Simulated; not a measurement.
# Predicting a coupling of LuCr2Si2 from a short series in isotropic strain

One exchange coupling of LuCr2Si2 was computed for several values of isotropic strain. Fit a simple law to all rows but one, and predict the row left out.

Main program and level: unnamed code; PBEsol; plane-wave spin-polarised DFT, collinear, PAW, exchange couplings from one run's states; PAW set soft_1.

In doubt: couplings from runs with rigid moments are approximate, which bears on exchange couplings and what follows from them.

**1. The structure**

Symmetry: I4/mmm, No. 139, tetragonal system. Conventional cell: a = 3.809 Å, b = 3.809 Å, c = 10.610 Å, α = 90.00°, β = 90.00°, γ = 90.00°. Lu has 8 Si at 2.95 Å and 8 Cr at 3.27 Å nearest. Nearest to Cr lie 4 Si at 2.39 Å and 4 Cr at 2.69 Å and 4 Lu at 3.27 Å. Nearest to Si lie 4 Cr at 2.39 Å and 1 Si at 2.41 Å and 4 Lu at 2.95 Å. Farther neighbours are not listed.

**2. The reference run**

input.yaml reads:

```yaml
crystal:
  lattice:
    - [-1.90475, 1.90475, 5.304773]
    - [1.90475, -1.90475, 5.304773]
    - [1.90475, 1.90475, -5.304773]
  atoms:
    - { symbol: Lu, position: [0.0, 0.0, 0.0] }
    - { symbol: Cr, position: [0.75, 0.25, 0.5], spin: 1.5 }
    - { symbol: Cr, position: [0.25, 0.75, 0.5], spin: -1.5 }
    - { symbol: Si, position: [0.613472, 0.613472, 0.0] }
    - { symbol: Si, position: [0.386528, 0.386528, 0.0] }
magnetization:
  spin_polarized: true
kpoints:
  mp_grid: { grid: [14, 14, 14] }
  band_path:
    path:
      - [0.0, 0.0, 0.0]
      - [0.0, 0.0, 0.5]
      - [0.25, 0.25, 0.25]
      - [0.0, 0.5, 0.0]
      - [0.0, 0.0, 0.0]
      - [0.5, 0.5, -0.5]
      - [0.2822316371, 0.7177683629, -0.2822316371]
    npoints: 11
hamiltonian:
  xc: pbesol
  pseudopotentials: { kind: paw, paw: { folder: soft_1 }, xc_functional: pbe }
scf:
  occupations: { method: fermi_dirac, width: 0.1 }
  lower_state_search: "off"
output:
  write_bands: true
  eigenstates:
    nscf_kmesh: { grid: [14, 14, 14] }
    top_band: c62
    exchange_couplings: { magnetic: [{ species: Cr }] }
checkpoint:
  read: ground.run
```

Command:

```sh
dft run input.yaml --threads 4 --pin off --max-ram 8192MiB --backend cpu --events-out ev --progress --plain --runs-dir out
```

Numbers of over 12 decimals in the logs are rounded to 6 here.

Log:

```text
[...]
k-point 0 ↑: bands = [... 27 lower, 13.7723, 13.7723, 14.0645, 14.8416, 15.2571, 15.2571, 16.0786, 17.0156, ... 4 higher]
  k-point 1 ↑: bands = [... 27 lower, 13.6453, 13.8038, 14.1001, 14.9206, 15.1954, 15.2455, 16.0118, 16.4650, ... 4 higher]
  k-point 2 ↑: bands = [... 27 lower, 13.6224, 13.8294, 14.2079, 14.9532, 15.0030, 15.0369, 15.8473, 15.8569, ... 4 higher]
  k-point 243 ↓: bands = [... 27 lower, 13.4556, 13.4556, 13.5769, 15.6429, 15.6429, 15.9999, 16.6361, 17.0324, ... 4 higher]
[key lines of the parts left out:]
SCF converged after 3 iterations
Magnetization: -0.0000 μB (30.5000 up, 30.5000 down)
Free energy (F): -22555.907256 eV
Fermi energy:    14.531818 eV
```

The job ended after 4.5 min (4 threads of Arm Neoverse V2, shared host; peak memory 2.1 GiB).

No rotation is typed; constrained moments failed or did not fit here, and the run fell back to rigid ones.

The state is antiferromagnetic, the couplings are taken by the formula for rigid moments, and E = −Σ J_ij e_i·e_j over ordered pairs of unit vectors. The series follows the Cr–Cr pairs at 2.69 Å that are the strongest in this run. The other runs scale the cell and the atoms with it by 1 + ε, without relaxing, and converge the same order anew.

**3. The series**

| strain ε (%) | J (meV) | mean-field temperature (K) | largest moment (μB) | cheapest rotation on the mesh | gap |
| --- | --- | --- | --- | --- | --- |
| -4 | -6.171 | 435 | 0.90 | not negative | none |
| -2 | -11.53 | 696 | 1.22 | not negative | none |
| -1 | ? | ? | ? | ? | ? |
| 0 | -17.9 | 973 | 1.55 | not negative | none |
| +1 | -20.98 | 1094 | 1.70 | not negative | none |
| +2 | -23.83 | 1198 | 1.85 | not negative | none |
| +4 | -28.57 | 1354 | 2.14 | not negative | none |

The cheapest rotation is the lowest energy of a small turn of the moments; a negative one marks a state that is not the lowest by its couplings. Wanted: J at strain ε = -1 %.

**4. The fit**

J is a net of several terms, and no law is assured; as a first guess try a power of the distance, |J| ∝ d^(−n), a straight line of ln|J| against ln(1 + ε): ln|J| = a + b ln(1 + ε), with n = −b.

| x = ln(1 + ε) | y = ln\|J\| | x − x̄ | y − ȳ | fit |
| --- | --- | --- | --- | --- |
| -0.04082 | 1.820 | -0.0421 | -0.966 | 1.975 |
| -0.02020 | 2.445 | -0.0215 | -0.341 | 2.372 |
| 0 | 2.885 | -0.00132 | 0.0987 | 2.761 |
| 0.009950 | 3.044 | 0.00863 | 0.257 | 2.952 |
| 0.01980 | 3.171 | 0.0185 | 0.385 | 3.141 |
| 0.03922 | 3.352 | 0.0379 | 0.566 | 3.515 |

With x̄ = 0.001325 and ȳ = 2.786, least squares gives b = Σ(x − x̄)(y − ȳ)/Σ(x − x̄)² = 19.23 and a = ȳ − b x̄ = 2.761. At x = -0.01005 the line gives y = 2.567, so J = -13.0 meV.

**5. What came out**

| Property | Result |
| --- | --- |
| J predicted by the fit | -13.0 meV |
| J of the withheld run | -14.7 meV |
| mean-field temperature of the withheld run | 838 K |
| largest moment of the withheld run | 1.39 μB |
| its cheapest rotation and gap | not negative, none |

The fit predicts -13.0 meV, and the withheld run gave -14.7 meV: a miss of 11 %. The line holds the rows used within 18 % of J, so the simple law is only rough over this range. No exponent is read from so poor a fit.

What this leaves open: Computed site moments are counted inside spheres whose size follows the cell. Couplings at rigid moments can miss size and sign. Atoms were strained with the cell and not relaxed. Temperatures are mean-field values for classical spins, which lie above the model's own transition. Against total energies, these couplings put the other orders at 177 meV («ferro ++», self-consistent 79) and 133 meV («antiferro q=(0,1/2,0) +−+−», self-consistent 86) a magnetic atom above «antiferro +−» (free energies at a smearing of 0.1 eV; pairs out to 11.4 Å, the last 1 Å of which moves the sums by up to 0.70 meV; q in fractions of the reciprocal vectors of the smallest cell). Against total energies, removing the moments altogether costs 91 meV a magnetic atom in free energy at this smearing and 118 meV at zero width, no more than the order of the 126 meV that disordering costs in the model, so a model of fixed moments is doubtful. The cell is a computed entry of a database, at its computed volume; whether it is the phase that this substance takes at low temperature was not checked, so the results belong to this structure alone. The program's own search for lower states was off in the run that this rests on.

[Logs and program files are shortened in this print: banners, set-up blocks, solver, clock and traceback lines can be left out without a mark of their own.]

[Logs are printed without paths, hosts, clocks, repeated set-up lines and the standing remarks that a program may print on its own settings, such as how far it seeks lower states.]

[Hosts, paths, dates, database ids (printed as entryN), source tags and the programs' standing remarks are cut or masked in the printed files.]

[Where a cell is said to come from a database of computed structures, the database is the Materials Project.]
